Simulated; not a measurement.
# Computing U for Nd in NdSb

Aim: a Hubbard U for Nd in NdSb from linear response.

Main program and level: unnamed code; functionals named at each step; plane waves, collinear spin, no spin–orbit coupling.

In doubt: a part-filled 4f shell, where there is one, can sit in one of many states, so energies may not be the lowest and differences between runs may mislead.

**1. Starting point**

It takes space group Fm-3m (No. 225, cubic). Conventional cell: a = 6.338 Å, b = 6.338 Å, c = 6.338 Å, α = 90.00°, β = 90.00°, γ = 90.00°. Nearest to Nd lie 6 Sb at 3.17 Å. Sb has 6 Nd at 3.17 Å nearest. Farther neighbours are not listed.

Open 4f shells have many stationary orbital fillings and no spin–orbit coupling acts here, so energy differences of a few meV can stem from the filling and not from the order.

**2. The magnetic state**

The response depends on the magnetic state, so a state is chosen first, with a typed U.

3 starts were run under PBE with U = 6.12 eV on Nd f; the lowest per atom is taken, and its run is shown. Energies are taken at zero occupation width.

input.yaml reads:

```yaml
crystal:
  lattice:
    - [0.0, 3.169, 3.169]
    - [3.169, 0.0, 3.169]
    - [6.338, 6.338, 0.0]
  atoms:
    - { symbol: Nd, position: [0.0, 0.0, 0.0], spin: 3.0 }
    - { symbol: Nd, position: [0.0, 0.0, 0.5], spin: -3.0 }
    - { symbol: Sb, position: [0.5, 0.5, 0.25] }
    - { symbol: Sb, position: [0.5, 0.5, 0.75] }
magnetization:
  spin_polarized: true
kpoints:
  mp_grid: { grid: [12, 12, 6] }
hamiltonian:
  xc: pbe
  hubbard: { sites: [{ species: Nd, l: f, u_eff: 6.12 }] }
scf:
  occupations: { method: fermi_dirac, width: 0.1 }
output:
  eigenvalues: true
```

Command:

```sh
> dft run input.yaml --threads 2 --pin off --max-ram 5120MiB --backend cpu --events-out ev --progress --plain --runs-dir out
```

Numbers of over 12 decimals in the logs are rounded to 6 here.

The program printed:

```text
Nd: projections on atomic orbitals take those of the free atom [Kr 4d10] 4f4 5s2 5p6 5d0 6s2, of charge +0.00 (hamiltonian.pseudopotentials.projection_atoms); the dataset's partial waves leave at most 1.1e-3 of an orbital's norm unspanned inside its sphere
Sb: projections on atomic orbitals take those of the free atom [Kr] 4d10 5s2 5p3, of charge +0.00 (hamiltonian.pseudopotentials.projection_atoms); the dataset's partial waves leave at most 3.6e-6 of an orbital's norm unspanned inside its sphere
band count auto-derived: 45 (N_el = 58.0; filled up to band 29; 39 by the electrons, moments and atoms)
Engine: dft, aarch64-unknown-linux-gnu
Pseudopotentials: kind: paw
Pseudopotential: Nd, paw, valence charge 14, recommended cutoff 420 eV (normal), Nd.paw
Pseudopotential: Sb, paw, valence charge 15, recommended cutoff 420 eV (normal), Sb.paw
Functional definition: PBE
  parameter kappa = 0.804
  parameter beta = 0.066725
  exchange = pbe_x(kappa = kappa, mu = beta*pi^2/3)
  correlation = pbe_c(beta = beta)
Crystal: 4 atoms, lattice volume = 127.300 Å³
Basis set: ecut = 420 eV, 2467 PW (Γ)
Bands: 48, of which v1, the nominal top of the filled ones, is band 29 counted from 1 (28 counted from 0)
Symmetry: 12 space group operations
Space group: R-3m (ITA 166), of the structure as read, at distance tolerance 5.0e-5 Å
Magnetic group: BNS 166.102 (UNI 1332), of the structure as read, at distance tolerance 5.0e-5 Å
k-points: 98 of 864
Non-local potential: Nd, projectors of the file, l = 0: 3, l = 1: 2, l = 2: 2, l = 3: 3
[...]
Magnetization: 0.0000 μB (29.0000 up, 29.0000 down)
Absolute magnetization: 6.3468 μB (∫|ρ↑−ρ↓|, with the PAW one-centre terms)
Spin contamination: 3.0192 ħ² per cell (⟨S²⟩ above its minimum at these occupations)
Per-site moments (μB) at R_I (Å): [(3.041622, 1.307212), (-3.041622, 1.307212), (-6.07914721507942e-9, 1.307212), (-6.079147216957049e-9, 1.307212)]
Free energy (F): -27634.016370 eV
Harris-Foulkes:  -27634.016370 eV  (|F-HF|=1.41e-8)
Internal energy: -27633.994349 eV  (E = F + TS)
E sigma→0 (E₀):  -27634.005359 eV
Entropy (-TS):   -0.022021 eV (-5.505 meV/atom)
Fermi energy:    10.836154 eV
--- Per-component energies (eV) ---
  E_band       = -398.349465
  E_kinetic    = 1145.372355
  E_local      = -4742.790947  (includes V_loc(G=0)·N_el)
  E_nonlocal   = 801.352716
  E_hartree    = 2068.948790
  E_xc         = -733.516928
  E_vxc        = -687.141605  (∫ρ·V_xc dr)
  E_hubbard    = 0.559365  (on-site DFT+U / exact-exchange correction)
  E_vhub       = -17.570074  (the Hubbard potential's part of the band-sum identity)
  E_paw        = -20748.686855  (= ΣΔE_a)
  E_vpaw       = -1035.479772  (= ΣTr[D̂ρ^β])
  E_aug_tail   = -0.000003  (compensation charges beyond the density's cutoff)
  E_ewald      = -5425.232843
  E_smearing   = -0.022021  (= −TS)
  E_closure    = 0.000000  (closes the sum)
  Σ components = -27634.016370   (vs F -27634.016370, Δ=0.00e0)
--- Band table (eV; the first three rows and the last of 296) ---
  k-point 0 ↑: bands = [... 25 lower, 8.9542, 11.3022, 11.3037, 11.3037, 11.8611, 11.8611, 11.8664, 12.2404, ... 15 higher]
  k-point 1 ↑: bands = [... 25 lower, 9.0393, 10.7092, 10.9002, 10.9002, 11.9767, 11.9767, 12.0091, 12.2499, ... 15 higher]
  k-point 2 ↑: bands = [... 25 lower, 9.2906, 9.7257, 10.2710, 10.2710, 12.0717, 12.1605, 12.1605, 12.2588, ... 15 higher]
  k-point 147 ↓: bands = [... 25 lower, 8.8990, 8.9527, 9.2994, 9.3007, 12.1330, 12.1513, 12.1604, 12.3079, ... 15 higher]
Occupation matrices written to <dir>
[key lines of the parts left out:]
SCF converged after 14 iterations (7 of them in the search for the orbital order of the open f shells)
```

It took 2.4 min on 2 threads of Arm Neoverse V2, shared host; peak memory 1.5 GiB.

The column dr2 measures how far the density is from self-consistency, as an energy; F and HF (Harris–Foulkes) agree once it is small.

| start | atoms | final state | energy (meV an atom) |
| --- | --- | --- | --- |
| parallel + | 2 | ferromagnetic | 2.3 |
| compensated q=(0,1/2,1/2) +− | 4 | antiferromagnetic | 1.1 |
| compensated q=(0,0,1/2) +− | 4 | antiferromagnetic | 0.0 |

Spin moment in the sphere by atom:

| atom | spin moment in the sphere (μB) |
| --- | --- |
| Nd1 | 3.04 |
| Nd2 | -3.04 |
| Sb3 | 0.00 |
| Sb4 | 0.00 |

Spin density of the compensated q=(0,1/2,1/2) +− start:

Spin density in the ac plane of the conventional cell at fractional y = 0.000, with atoms of Nd and Sb within 0.2 Å of it.

Ten even steps from '_' (-4.7 e/Å³) to '@' (4.6 e/Å³), each cell a mean:
```
%%**++++++++++++++++++++++++++++++##
++++++++++++++++++++++++++++++++++++
++++++++++++++++++++++++++++++++++++
++++++++++++++++++++++++++++++++++++
++++++++++++++++++++++++++++++++++++
++++++++++++++++++++++++++++++++++++
++++++++++++============++++++++++++
++++++++++++====::..--====++++++++++
++++++++++++====..__::==++++++++++++
++++++++++++====--::======++++++++++
++++++++++++============++++++++++++
++++++++++++++++++++++++++++++++++++
++++++++++++++++++++++++++++++++++++
++++++++++++++++++++++++++++++++++++
++++++++++++++++++++++++++++++++++++
##**++++++++++++++++++++++++++++++**
@@##++++++++++++++++++++++++++++++%%
```
Columns run along a (6.3 Å), rows up along c (6.3 Å), edges of the conventional cell, whose origin can differ from the input's. Atoms in or near the plane, at fractional coordinates: Nd at (0.00, 0.00), Nd at (0.50, 0.50), Sb at (0.50, 0.00), Sb at (0.00, 0.50).

**3. PBE, one cell**

The cheapest recipe shifts the site in the one cell.

input.yaml, the sections that differ from step 2:

```yaml
crystal:
  lattice:
    - [0.0, 3.169, 3.169]
    - [3.169, 0.0, 3.169]
    - [6.338, 6.338, 0.0]
  atoms:
    - { symbol: Nd, position: [0.0, 0.0, 0.0], spin: 3.3 }
    - { symbol: Nd, position: [0.0, 0.0, 0.5], spin: -3.3 }
    - { symbol: Sb, position: [0.5, 0.5, 0.25] }
    - { symbol: Sb, position: [0.5, 0.5, 0.75] }
kpoints:
  mp_grid: { grid: [8, 8, 4] }
hamiltonian:
  xc: pbe
  hubbard: { sites: [{ species: Nd, l: f, u_eff: linear-response }] }
# magnetization, scf, output: as in step 2
```

The program printed:

```text
Nd: projections on atomic orbitals take those of the free atom [Kr 4d10] 4f4 5s2 5p6 5d0 6s2, of charge +0.00 (hamiltonian.pseudopotentials.projection_atoms); the dataset's partial waves leave at most 1.1e-3 of an orbital's norm unspanned inside its sphere
Sb: projections on atomic orbitals take those of the free atom [Kr] 4d10 5s2 5p3, of charge +0.00 (hamiltonian.pseudopotentials.projection_atoms); the dataset's partial waves leave at most 3.6e-6 of an orbital's norm unspanned inside its sphere
Engine: dft, aarch64-unknown-linux-gnu
Pseudopotentials: kind: paw
Pseudopotential: Nd, paw, valence charge 14, recommended cutoff 420 eV (normal), Nd.paw
Pseudopotential: Sb, paw, valence charge 15, recommended cutoff 420 eV (normal), Sb.paw
Functional definition: PBE
  parameter kappa = 0.804
  parameter beta = 0.066725
  exchange = pbe_x(kappa = kappa, mu = beta*pi^2/3)
  correlation = pbe_c(beta = beta)
davidson cushion auto → on  (block headroom 10 < Hubbard manifold empty extent 11; pin scf.eigensolver.cushion to override)
LR-U cycle 1: input U_eff = [0.000, 0.000] eV
Crystal: 4 atoms, lattice volume = 127.300 Å³
Basis set: ecut = 420 eV, 2467 PW (Γ)
Bands: 39, of which v1, the nominal top of the filled ones, is band 29 counted from 1 (28 counted from 0)
Symmetry: 12 space group operations
Space group: R-3m (ITA 166), of the structure as read, at distance tolerance 5.0e-5 Å
Magnetic group: BNS 166.102 (UNI 1332), of the structure as read, at distance tolerance 5.0e-5 Å
k-points: 35 of 256
Non-local potential: Nd, projectors of the file, l = 0: 3, l = 1: 2, l = 2: 2, l = 3: 3
Non-local potential: Sb, projectors of the file, l = 0: 2, l = 1: 2, l = 2: 2, l = 3: 2
[...]
SCF iter  95: F=—  HF=-27635.334706 eV  |F-HF|=—  |Δ(HF+E_count)|=   5.94e-3  Δρ=1.12e-3 (↑1.12e-3 ↓1.12e-3)  dr2=1.23e-3  dr2_m=7.47e-4  M=0.000 μB ∫|m|=6.801 μB  β_m=0.92  ethr=2.63e-8  ⟨swp⟩=6.1  Hψ=4879  notcnv=0  recentre
SCF iter  96: F=—  HF=-27635.344509 eV  |F-HF|=—  |Δ(HF+E_count)|=   9.80e-3  Δρ=5.66e-4 (↑5.66e-4 ↓5.66e-4)  dr2=1.52e-4  dr2_m=1.85e-4  M=0.000 μB ∫|m|=6.822 μB  β_m=0.49  ethr=2.63e-8  ⟨swp⟩=6.5  Hψ=5264  notcnv=0
SCF iter  97: F=—  HF=-27635.348186 eV  |F-HF|=—  |Δ(HF+E_count)|=   3.68e-3  Δρ=7.92e-4 (↑7.92e-4 ↓7.92e-4)  dr2=6.29e-4  dr2_m=3.71e-4  M=0.000 μB ∫|m|=6.814 μB  β_m=0.14  ethr=2.63e-8  ⟨swp⟩=6.0  Hψ=5388  notcnv=0
SCF iter  98: F=—  HF=-27635.351553 eV  |F-HF|=—  |Δ(HF+E_count)|=   3.37e-3  Δρ=9.14e-4 (↑9.14e-4 ↓9.14e-4)  dr2=8.26e-4  dr2_m=4.95e-4  M=0.000 μB ∫|m|=6.815 μB  β_m=0.42  ethr=2.63e-8  ⟨swp⟩=5.9  Hψ=4751  notcnv=0
SCF iter  99: F=—  HF=-27635.364100 eV  |F-HF|=—  |Δ(HF+E_count)|=   1.25e-2  Δρ=2.52e-3 (↑2.52e-3 ↓2.52e-3)  dr2=8.37e-3  dr2_m=3.82e-3  M=0.000 μB ∫|m|=6.787 μB  β_m=0.06  ethr=2.63e-8  ⟨swp⟩=8.3  Hψ=6289  notcnv=0  recentre
SCF iter 100: F=—  HF=-27635.356857 eV  |F-HF|=—  |Δ(HF+E_count)|=   7.24e-3  Δρ=1.76e-3 (↑1.76e-3 ↓1.76e-3)  dr2=4.04e-3  dr2_m=1.85e-3  M=0.000 μB ∫|m|=6.799 μB  β_m=0.03  ethr=2.63e-8  ⟨swp⟩=6.1  Hψ=5122  notcnv=0
Error: did not converge after 100 iterations: onsite_residual = 1.03e-2 (threshold 1.00e-11), under the density mixer `msr1`, which `scf.mixing.algorithm: auto` chose by the deck's other keys (type `scf.mixing.algorithm: msr1` to keep it); raise `scf.max_iter`, which need not help a stalled SCF, or adjust the mixing (`scf.mixing`) or, under a smearing, its width (`scf.occupations.width`, in either direction: another width is another result); this SCF holds its density and magnetisation to the symmetry operations that it keeps, and cannot end on a state that breaks one of them: if the state sought breaks one, re-run with `crystal.symmetry.detect: [rest of the remark cut]
```

It took 76 s on 2 threads; peak memory 0.59 GiB.

The run stopped without converging, so none of its numbers is a property of the system.

The program's message: “Error: did not converge after 100 iterations: onsite_residual = 1.03e-2 (threshold 1.00e-11), under the density mixer `msr1`, which `scf.mixing.algorithm: auto` chose by the deck's other keys (type `s …”

**4. PBE, q-mesh 2×2×1**

A mesh of wavevectors stands for a supercell in which the shifted site is farther from its images.

Changes to input.yaml since step 3:

```diff
@@ -16,3 +16,5 @@
   xc: pbe
-  hubbard: { sites: [{ species: Nd, l: f, u_eff: linear-response }] }
+  hubbard:
+    sites: [{ species: Nd, l: f, u_eff: linear-response }]
+    lr: { qmesh: [2, 2, 1] }
 scf:
```

The program printed:

```text
Nd: projections on atomic orbitals take those of the free atom [Kr 4d10] 4f4 5s2 5p6 5d0 6s2, of charge +0.00 (hamiltonian.pseudopotentials.projection_atoms); the dataset's partial waves leave at most 1.1e-3 of an orbital's norm unspanned inside its sphere
Sb: projections on atomic orbitals take those of the free atom [Kr] 4d10 5s2 5p3, of charge +0.00 (hamiltonian.pseudopotentials.projection_atoms); the dataset's partial waves leave at most 3.6e-6 of an orbital's norm unspanned inside its sphere
Engine: dft, aarch64-unknown-linux-gnu
Pseudopotentials: kind: paw
Pseudopotential: Nd, paw, valence charge 14, recommended cutoff 420 eV (normal), Nd.paw
Pseudopotential: Sb, paw, valence charge 15, recommended cutoff 420 eV (normal), Sb.paw
Functional definition: PBE
  parameter kappa = 0.804
  parameter beta = 0.066725
  exchange = pbe_x(kappa = kappa, mu = beta*pi^2/3)
  correlation = pbe_c(beta = beta)
davidson cushion auto → on  (block headroom 10 < Hubbard manifold empty extent 11; pin scf.eigensolver.cushion to override)
LR-U cycle 1: input U_eff = [0.000, 0.000] eV
Crystal: 4 atoms, lattice volume = 127.300 Å³
Basis set: ecut = 420 eV, 2467 PW (Γ)
Bands: 39, of which v1, the nominal top of the filled ones, is band 29 counted from 1 (28 counted from 0)
Symmetry: 12 space group operations
Space group: R-3m (ITA 166), of the structure as read, at distance tolerance 5.0e-5 Å
Magnetic group: BNS 166.102 (UNI 1332), of the structure as read, at distance tolerance 5.0e-5 Å
k-points: 35 of 256
Non-local potential: Nd, projectors of the file, l = 0: 3, l = 1: 2, l = 2: 2, l = 3: 3
Non-local potential: Sb, projectors of the file, l = 0: 2, l = 1: 2, l = 2: 2, l = 3: 2
[...]
SCF iter  95: F=—  HF=-27635.334706 eV  |F-HF|=—  |Δ(HF+E_count)|=   5.94e-3  Δρ=1.12e-3 (↑1.12e-3 ↓1.12e-3)  dr2=1.23e-3  dr2_m=7.47e-4  M=0.000 μB ∫|m|=6.801 μB  β_m=0.92  ethr=2.63e-8  ⟨swp⟩=6.1  Hψ=4879  notcnv=0  recentre
SCF iter  96: F=—  HF=-27635.344509 eV  |F-HF|=—  |Δ(HF+E_count)|=   9.80e-3  Δρ=5.66e-4 (↑5.66e-4 ↓5.66e-4)  dr2=1.52e-4  dr2_m=1.85e-4  M=0.000 μB ∫|m|=6.822 μB  β_m=0.49  ethr=2.63e-8  ⟨swp⟩=6.5  Hψ=5264  notcnv=0
SCF iter  97: F=—  HF=-27635.348186 eV  |F-HF|=—  |Δ(HF+E_count)|=   3.68e-3  Δρ=7.92e-4 (↑7.92e-4 ↓7.92e-4)  dr2=6.29e-4  dr2_m=3.71e-4  M=0.000 μB ∫|m|=6.814 μB  β_m=0.14  ethr=2.63e-8  ⟨swp⟩=6.0  Hψ=5388  notcnv=0
SCF iter  98: F=—  HF=-27635.351553 eV  |F-HF|=—  |Δ(HF+E_count)|=   3.37e-3  Δρ=9.14e-4 (↑9.14e-4 ↓9.14e-4)  dr2=8.26e-4  dr2_m=4.95e-4  M=0.000 μB ∫|m|=6.815 μB  β_m=0.42  ethr=2.63e-8  ⟨swp⟩=5.9  Hψ=4751  notcnv=0
SCF iter  99: F=—  HF=-27635.364100 eV  |F-HF|=—  |Δ(HF+E_count)|=   1.25e-2  Δρ=2.52e-3 (↑2.52e-3 ↓2.52e-3)  dr2=8.37e-3  dr2_m=3.82e-3  M=0.000 μB ∫|m|=6.787 μB  β_m=0.06  ethr=2.63e-8  ⟨swp⟩=8.3  Hψ=6289  notcnv=0  recentre
SCF iter 100: F=—  HF=-27635.356857 eV  |F-HF|=—  |Δ(HF+E_count)|=   7.24e-3  Δρ=1.76e-3 (↑1.76e-3 ↓1.76e-3)  dr2=4.04e-3  dr2_m=1.85e-3  M=0.000 μB ∫|m|=6.799 μB  β_m=0.03  ethr=2.63e-8  ⟨swp⟩=6.1  Hψ=5122  notcnv=0
Error: did not converge after 100 iterations: onsite_residual = 1.03e-2 (threshold 1.00e-11), under the density mixer `msr1`, which `scf.mixing.algorithm: auto` chose by the deck's other keys (type `scf.mixing.algorithm: msr1` to keep it); raise `scf.max_iter`, which need not help a stalled SCF, or adjust the mixing (`scf.mixing`) or, under a smearing, its width (`scf.occupations.width`, in either direction: another width is another result); this SCF holds its density and magnetisation to the symmetry operations that it keeps, and cannot end on a state that breaks one of them: if the state sought breaks one, re-run with `crystal.symmetry.detect: [rest of the remark cut]
```

Elapsed: 76 s, on 2 threads; peak memory 0.6 GiB.

No converged result was reached; the numbers in the log don't describe the system.

The program's message: “Error: did not converge after 100 iterations: onsite_residual = 1.03e-2 (threshold 1.00e-11), under the density mixer `msr1`, which `scf.mixing.algorithm: auto` chose by the deck's other keys (type `s …”

(Part 1 of 2 ends here.)

[Logs and program files are shortened in this print: banners, set-up blocks, solver, clock and traceback lines can be left out without a mark of their own.]

[Logs are printed without paths, hosts, clocks, repeated set-up lines and the standing remarks that a program may print on its own settings, such as how far it seeks lower states.]

[Hosts, paths, dates, database ids (printed as entryN), source tags and the programs' standing remarks are cut or masked in the printed files.]

[Where a cell is said to come from a database of computed structures, the database is the Materials Project.]
